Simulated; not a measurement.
# V_Th (0) in a 96-atom cell of ThSiO4 (I4_1/amd), part 2 of 2

Wanted: the geometry of V_Th at charge 0 in ThSiO4 (I4_1/amd), and the states that it brings. We take a cell of 96 host atoms with 1 Th taken out.

Plane-wave PAW DFT, PBEsol; relaxation and single points of a defect supercell.

So far: The structure; Relaxing the atoms, PBEsol.

## 3. Levels and charges at this geometry

Level of this step: plane-wave PAW DFT, PBEsol; single point of a supercell; PAW set soft_1.

The energy is taken again at one point at (¼, ¼, ¼), on the same structure. This run also reports how far each state near the gap is spread, and the spin density at the nuclei.

The sampling is now one point at (¼, ¼, ¼).

q0_M2.semi/input.yaml

```yaml
crystal:
  checkpoint: "../q0_M2.relax.run"
  host: checkpoint
basis:
  ecutwfc: 420
  xc_grid: 2
hamiltonian:
  xc: pbesol
  pseudopotentials: { kind: paw, paw: { folder: soft_1 }, xc_functional: pbe }
kpoints:
  mp_grid: { grid: [1, 1, 1], shift: [0.25, 0.25, 0.25] }
magnetization:
  spin_polarized: true
  initial_magnetization: 2
  spin_locking: { lock_magnetization: hard }
scf:
  occupations: { method: fermi_dirac, width: 0.01 }
  max_iter: 60
output:
  forces: true
  charged_corrections:
    epsilon: [3.7, 3.7, 3.93]
    static_epsilon: [13.49, 13.49, 12.0]
    defect_position: [0.75, 0.75, 0.5]
  eigenvalues: true
  eigenstates: { localisation: true }
  populations: true
  efg: {}
  write_density: true
  write_potential: true
  volumetric_format: npy
checkpoint:
  read: "../q0_M2.relax.run"
  write: "../q0_M2.semi.run"
  compress: false
  write_wavefunctions: false
  write_every: 100000
```

The run is started by

```console
$ dft run input.yaml --threads 4 --pin off --max-ram 17899MiB --backend cpu --events-out ev --progress --plain --runs-dir out
```

Numbers of over 12 decimals in the logs are rounded to 6 here.

What it wrote:

```text
[...]
crystal.checkpoint: the structure is that of <dir>, a `relax` run, at its step 10: its result, under pbesol at a charge of 0 e; 95 atoms read, 0 with a starting moment; crystal.structure_sha256 for this input is
Th: projections on atomic orbitals take those of the free atom [Xe 4f14 5d10] 5f0 6s2 6p6 6d2 7s2, of charge +0.00 (hamiltonian.pseudopotentials.projection_atoms); [...]
Th: output.efg is read without spin–orbit coupling, which moves field gradients at and beside such atoms by some per cent and up to a factor of two; PAW files take it under magnetization.noncollinear and magnetization.spin_orbit
[...]
Crystal: 95 atoms, lattice volume = 1281.617 Å³
Basis set: ecut = 420 eV, 25017 PW (Γ), exchange–correlation on 160×160×160 points (8 copies of the dense FFT grid, shifted against one another)
Bands: 410, of which v1, the nominal top of the filled ones, is band 314 counted from 1 (313 counted from 0)
Symmetry: 1 space group operations
[...]
k-points: 1
[...]
Stability of the state it starts from, as read at its close in the collinear treatment: not read negative (Ritz values of 1 − χ₀K, real part plus size of imaginary part, from 0.95 to 0.99, by its mixing steps under no symmetry); [...]
Starting moments: Σ|m| = 2 μB on 95 of 95 sites; this step starts from the density that it was given
[...]
iter 1 solved again at ethr=7.38e-5 eV; its pass at ethr=3.10e-3 eV (dr2=4.64e-1 eV) is discarded
[...]
SCF iter  21: F=-241907.496426 eV  HF=-241907.496426 eV  |F-HF|=5.82e-10  |Δ(HF+E_count)|=   1.86e-9  Δρ=4.88e-7 (↑2.60e-7 ↓4.88e-7)  dr2=7.00e-9  dr2_m=6.31e-10  M=2.000 μB ∫|m|=4.086 μB  ethr=7.85e-12  ⟨swp⟩=7.5  Hψ=4243  notcnv=0
SCF 1 converged in 21 iterations: F = -241907.496426 eV  dr2 = 7.00e-9
[...]
SCF converged after 21 iterations
[...]
Magnetization: 2.0000 μB (315.0000 up, 313.0000 down)
Absolute magnetization: 4.0932 μB (∫|ρ↑−ρ↓|, with the PAW one-centre terms)
[...]
Per-site moments (μB) at R_I (Å): [(-0.000169855, 0.967892), (0.000789837, 0.968335), (-1.3462473564007692e-5, 0.676541), [... 92 left out ...]
Free energy (F): -241907.496426 eV
[...]
Internal energy: -241907.488097 eV  (E = F + TS)
E sigma→0 (E₀):  -241907.492262 eV
Entropy (-TS):   -0.008329 eV (-0.088 meV/atom)
Fermi energy:    6.958857 (↑ 6.922741, ↓ 6.968311) eV
[...]
--- Forces (eV/Å), atoms counted from 1 ---
  atom   1  Th     0.02427130    -0.01021018     0.01651252
  atom   2  Th    -0.01418536    -0.10515205    -0.01918886
  [... 12 atoms left out ...]
  atom  15  Si     0.01388485     0.00002209     0.23783443
  [... 32 atoms left out ...]
  atom  48  O     -0.00541390    -0.11002755     0.09723434
  [... 7 atoms left out ...]
  atom  56  O      0.11516864    -0.00026088    -0.11760994
  [... 22 atoms left out ...]
  atom  79  O      0.05013729    -0.09875978     0.11604035
  [... 1 atom left out ...]
  atom  81  O     -0.00528452     0.10968204     0.09701393
  atom  82  O     -0.08162962     0.00002636    -0.09731561
  [... 3 atoms left out ...]
  atom  86  Si     0.00303072     0.00213113    -0.15797325
  [... 1 atom left out ...]
  atom  88  O     -0.09025424    -0.00060417    -0.12180796
  atom  89  O      0.05042862     0.09687906     0.11625902
  [... 4 atoms left out ...]
  atom  94  O      0.01013995     0.00039201    -0.08940216
  [... 1 atom left out ...]
  max |Σ_I F_I| component: 5.21e-5 eV/Å
--- PAW observables at the nuclei: V_zz in 10²¹ V/m², potentials from the cell's mean, atoms counted from 1 ---
  [... 28 lines on atoms farther from the defect left out ...]
  atom  15  Si V_zz =    +2.011952   η = 0.2887   by run symmetry: allowed
            electrostatic potential = -1361.513076 V   contact ρ = 12819.092710 e/Å³   contact ρ_s (e/Å³): all electrons -0.153468, valence -0.158998
  [... 64 lines on atoms farther from the defect left out ...]
  atom  48  O  V_zz =    -7.252565   η = 0.5327   by run symmetry: allowed
[...]
atom  56  O  V_zz =    -7.982030   η = 0.7303   by run symmetry: allowed
[...]
atom  79  O  V_zz =    -4.888853   η = 0.7351   by run symmetry: allowed
[...]
atom  81  O  V_zz =    -7.254915   η = 0.5331   by run symmetry: allowed
[...]
atom  82  O  V_zz =    -4.428937   η = 0.7515   by run symmetry: allowed
[...]
atom  86  Si V_zz =    +1.823331   η = 0.0119   by run symmetry: allowed
[...]
atom  88  O  V_zz =    -8.025074   η = 0.7363   by run symmetry: allowed
[...]
atom  89  O  V_zz =    -4.887113   η = 0.7339   by run symmetry: allowed
[...]
atom  94  O  V_zz =    -5.029682   η = 0.6984   by run symmetry: allowed
[...]
--- Band table (eV) ---
[...]
--- Löwdin populations: 95 sites ---
  site symbol       q [e]    m [muB]
     0     Th     10.8167    -0.0013
     1     Th     10.8255     0.0008
  [... 12 atoms left out ...]
    14     Si      2.4000    -0.0249
  [... 32 atoms left out ...]
    47      O      6.5184     0.3174
  [... 7 atoms left out ...]
    55      O      6.5100    -0.3310
  [... 22 atoms left out ...]
    78      O      6.5503     0.2583
  [... 1 atom left out ...]
    80      O      6.5184     0.3176
    81      O      6.5496     0.2704
  [... 3 atoms left out ...]
    85     Si      2.3981     0.0264
  [... 1 atom left out ...]
    87      O      6.5105    -0.3346
    88      O      6.5503     0.2582
  [... 4 atoms left out ...]
    93      O      6.5509     0.2544
  [... 1 atom left out ...]
  spilling = 0.007420 (of n_electrons = 628.000000)
```

Elapsed: 2.8 min, on 4 threads of Arm Neoverse V2, shared host; peak memory 5 GiB.

Under PBEsol at one point at (¼, ¼, ¼) the largest force component on this structure is 0.24 eV/Å, so it isn't at rest in these settings.

States next to the filling edge at the first k-point, on the run's own zero (eigenstates.tsv). The participation number counts the atoms that a state is spread over, of 95; bands count from 0.

| spin | band | energy (eV) | occupation | participation | largest share on | share |
| --- | --- | --- | --- | --- | --- | --- |
| down | 307 | 6.759 | 1.00 | 19.6 | O79 | 0.13 |
| down | 308 | 6.794 | 1.00 | 16.5 | O82 | 0.13 |
| down | 309 | 6.864 | 1.00 | 40.6 | O79 | 0.05 |
| down | 310 | 6.868 | 1.00 | 32.8 | O89 | 0.09 |
| down | 311 | 6.933 | 0.97 | 20.0 | O94 | 0.16 |
| down | 312 | 6.944 | 0.92 | 21.2 | O82 | 0.13 |
| down | 313 | 6.989 | 0.11 | 5.7 | O48 | 0.29 |
| down | 314 | 7.058 | 0.00 | 17.1 | O94 | 0.11 |
| down | 315 | 7.081 | 0.00 | 14.9 | O79 | 0.12 |
| down | 316 | 12.240 | 0.00 | 13.1 | Th25 | 0.16 |
| down | 317 | 12.296 | 0.00 | 18.2 | Th13 | 0.16 |
| up | 309 | 6.694 | 1.00 | 49.7 | O94 | 0.05 |
| up | 310 | 6.713 | 1.00 | 28.8 | O79 | 0.09 |
| up | 311 | 6.806 | 1.00 | 40.3 | O45 | 0.05 |
| up | 312 | 6.824 | 1.00 | 40.8 | O82 | 0.07 |
| up | 313 | 6.847 | 1.00 | 30.7 | O79 | 0.06 |
| up | 314 | 6.872 | 0.99 | 26.8 | O88 | 0.08 |
| up | 315 | 6.972 | 0.01 | 5.1 | O88 | 0.31 |
| up | 316 | 12.239 | 0.00 | 13.0 | Th25 | 0.16 |
| up | 317 | 12.295 | 0.00 | 18.1 | Th13 | 0.16 |
| up | 318 | 12.304 | 0.00 | 22.6 | Th49 | 0.10 |
| up | 319 | 12.320 | 0.00 | 15.8 | Th13 | 0.15 |

Löwdin populations of the atoms near the centre, and their excess over far atoms of the same element, which can also hold differences between inequivalent host sites (the log counts sites from 0):

```
atom  distance from the centre (Å)  electrons  excess
 O82                          2.48      6.550  -0.065
 O94                          2.48      6.551  -0.064
 O89                          2.49      6.550  -0.065
 O79                          2.49      6.550  -0.065
 O88                          2.57      6.510  -0.105
 O56                          2.57      6.510  -0.105
 O48                          2.58      6.518  -0.097
 O81                          2.58      6.518  -0.097
```

The largest moments in the atoms' spheres: O88 -0.24, O56 -0.24, O81 0.23, O48 0.23, O82 0.19, O79 0.18 μB.

Isotropic hyperfine couplings from the contact spin densities (Fermi contact term with core polarisation, no dipolar part), the largest:

| atom | isotope | distance from the centre (Å) | contact spin density (e/Å³) | A (MHz) |
| --- | --- | --- | --- | --- |
| Si86 | 29Si | 3.17 | 0.260 | -17.1 |
| Th74 | 229Th | 3.77 | -1.09 | -11.6 |
| Th38 | 229Th | 3.77 | -1.09 | -11.6 |
| Si15 | 29Si | 3.15 | -0.153 | 10.1 |
| Th25 | 229Th | 7.13 | -0.911 | -9.7 |
| Th49 | 229Th | 7.13 | -0.897 | -9.6 |
| Si76 | 29Si | 3.97 | -0.136 | 8.9 |
| O81 | 17O | 2.58 | 0.196 | -8.8 |
| O48 | 17O | 2.58 | 0.196 | -8.8 |
| Si64 | 29Si | 3.97 | -0.131 | 8.6 |

Spin density in the ac plane at fractional y = 0.750, through the centre, with atoms of Th and O within 0.45 Å of it.

Ten even steps from '0' (-2.41 × 1e-2 e/Å³) to '9' (9.92 × 1e-2 e/Å³), each cell a mean:
```
111211222121111111111111111111111
122221222211111111111111111111111
123321121111111111001111111111111
245211111111111111011111111111111
233211111111111111111111111111111
122211111111111111111111111111232
211111111111111111111222112223994
111111111111001111111221122344873
111111111111111111112111122232121
111111111111111112221001112221111
111111111111111112211111111111111
111111111111111111111111111111111
111111111111111111222211111122211
112211111111111112222221112222221
222211111111111112353211112222211
222211111111111125842111122222211
112211111111111138942111111221111
111111111111122123321111111111111
111111111112244211111111111122211
111112111123354221111111111222222
111112111123322211111111111121221
111211112112211111111111111111111
111111112222111111111111111111111
111112221222111111111111111111111
```
Columns run along a (11.9 Å), rows up along c (11.9 Å). Atoms in or near the plane, at fractional coordinates: Th at (0.25, 0.00), O at (0.36, 0.16), O at (0.05, 0.33), Th at (0.25, 0.50), O at (0.37, 0.66), O at (0.05, 0.84), Th at (0.75, 0.00), O at (0.87, 0.16), O at (0.54, 0.33), O at (0.88, 0.67), O at (0.55, 0.84).

Electrostatic potential energy in the ac plane at fractional y = 0.750, through the centre, with atoms of Th and O within 0.45 Å of it. With pseudopotentials it is smooth inside the atoms' cores, unlike the true potential.

Ten even steps from '0' (-57 eV) to '9' (16 eV), each cell a mean:
```
999986100037899999998730001689999
999887423578999999998863246899999
975588878899999999656887788999999
864589999999999997446999999999999
988899999999998888779999999999988
888889999999998898888999999999998
877889999999867888778899999996578
777889999998445887778899999974478
888889999888668988888999999998898
889989876678899999999999999999999
999998621026899999999999999999999
999987200016899999999999999999999
999986100037899999999999999999999
999987433578999999999999999999999
986688878899999999778999999999999
864589999999999996458999999999999
877899999999998897679999999999988
888889999999999988888899999999988
877889999999878887778899999997688
877889999997446887778899999974478
888889999888678988888899988876788
999989887678899999998988766789999
999998631026899999999874101478999
999987200016899999999840000378999
```
Columns run along a (11.9 Å; values clipped at the 3rd and 97th percentile), rows up along c (11.9 Å). Atoms in or near the plane, at fractional coordinates: Th at (0.25, 0.00), O at (0.36, 0.16), O at (0.05, 0.33), Th at (0.25, 0.50), O at (0.37, 0.66), O at (0.05, 0.84), Th at (0.75, 0.00), O at (0.87, 0.16), O at (0.54, 0.33), O at (0.88, 0.67), O at (0.55, 0.84).

Valence density in the ac plane at fractional y = 0.750, through the centre, with atoms of Th and O within 0.45 Å of it. It is the smooth field of the valence electrons, not physical close to the nuclei.

Values in e/Å³, 13 rows by 16 columns, each cell a mean:
```
0.1 0.3 0.6 1.3 1.2 0.5 0.1 0.0 0.1 0.2 0.6 1.3 1.2 0.4 0.1 0.0
0.9 2.3 0.5 0.3 0.2 0.2 0.1 0.1 1.0 2.4 0.5 0.3 0.2 0.1 0.1 0.1
0.6 0.7 0.1 0.0 0.0 0.1 0.1 0.2 0.8 1.0 0.2 0.0 0.0 0.1 0.2 0.2
0.4 0.3 0.1 0.1 0.0 0.4 1.6 0.6 0.3 0.3 0.2 0.0 0.0 0.3 1.7 0.8
0.3 0.5 0.6 0.2 0.1 0.9 2.1 0.5 0.3 0.6 0.5 0.1 0.0 0.4 1.5 0.5
0.1 0.3 0.4 0.8 1.2 0.7 0.2 0.1 0.1 0.2 0.2 0.0 0.0 0.0 0.1 0.0
0.0 0.1 0.5 1.3 1.1 0.8 0.1 0.0 0.0 0.0 0.0 0.0 0.0 0.0 0.0 0.0
0.3 0.9 0.6 0.8 0.7 0.2 0.1 0.1 0.3 0.6 0.1 0.0 0.0 0.1 0.1 0.1
1.2 2.5 0.4 0.1 0.1 0.1 0.1 0.2 1.5 2.0 0.2 0.0 0.0 0.1 0.1 0.2
0.4 0.4 0.1 0.0 0.0 0.1 0.4 0.3 0.5 0.4 0.1 0.0 0.0 0.1 0.4 0.3
0.3 0.4 0.4 0.1 0.1 0.9 2.4 0.5 0.3 0.5 0.4 0.1 0.1 0.7 2.7 0.8
0.1 0.5 0.6 0.3 0.5 0.6 0.6 0.1 0.1 0.5 0.6 0.3 0.5 0.6 0.7 0.2
0.0 0.1 0.4 1.2 1.2 0.9 0.1 0.0 0.0 0.1 0.4 1.2 1.2 0.8 0.1 0.0
```
Columns run along a (11.9 Å), rows up along c (11.9 Å). Atoms in or near the plane, at fractional coordinates: Th at (0.25, 0.00), O at (0.36, 0.16), O at (0.05, 0.33), Th at (0.25, 0.50), O at (0.37, 0.66), O at (0.05, 0.84), Th at (0.75, 0.00), O at (0.87, 0.16), O at (0.54, 0.33), O at (0.88, 0.67), O at (0.55, 0.84).

From the caveats of place-levels on the PBEsol run of this state at one point at (¼, ¼, ¼), each cut to its opening words:

- charge 0 (2 μB): its displacements don't fall off away from the defect: farther atoms stand 0.017 Å off the host's places

## 4. Outcome

```json
{
  "charge": "0",
  "total moment": "2.00 μB, locked in the input",
  "energy gained in the first finished relaxation of this state as set up": "3.56 eV, from the randomly displaced start",
  "largest displacement from the ideal sites": "0.13 Å",
  "atoms nearest to the centre": "O 2.48, O 2.48, O 2.49, O 2.49, O 2.57, O 2.57, O 2.58, O 2.58 Å",
  "states at the filling edge": "filled in part",
  "largest moment in an atom's sphere": "-0.24 μB on O88, 2.6 Å from the centre; 3 others come within a tenth of that"
}
```

In words: At charge 0 the cell relaxes by 3.56 eV from its start (a figure that depends in part on that start) in its first finished relaxation; after the last one (PBEsol) atoms stand up to 0.13 Å from the ideal sites. place-levels (PBEsol) holds charge 0 at 4 μB (lowest), 2 μB (0.02 eV over the lowest) and 0 μB (0.36 eV over the lowest), and puts (0/−1) at 0.16 eV above the valence top, with a gap of 4.99 eV. The energy fell by 3.555 eV from the randomly displaced start; against the sites as typed, O48 ends farthest off, by 0.13 Å, once the mean shift is taken out. Under PBEsol at one point at (¼, ¼, ¼), some levels at the filling edge are filled in part, under a smearing of 0.01 eV. Limits: one k-point off the zone centre stands for the whole zone; PBEsol makes the gap too small and tends to spread out bound carriers; spin–orbit coupling, which can matter with heavy atoms, is left out; force components of up to 0.24 eV/Å remain in a run at the final settings.

[Logs are printed without paths, hosts, clocks, repeated set-up lines and the standing remarks that a program may print on its own settings, such as how far it seeks lower states.]

[Hosts, paths, dates, database ids (printed as entryN), source tags and the programs' standing remarks are cut or masked in the printed files.]

[A defect's name tells the site on which it was built; relaxed atoms can leave that site.]

[For some hosts the program warned that the k-mesh of the response run may be too coarse for force constants and the static dielectric constant; such warnings are not shown here.]
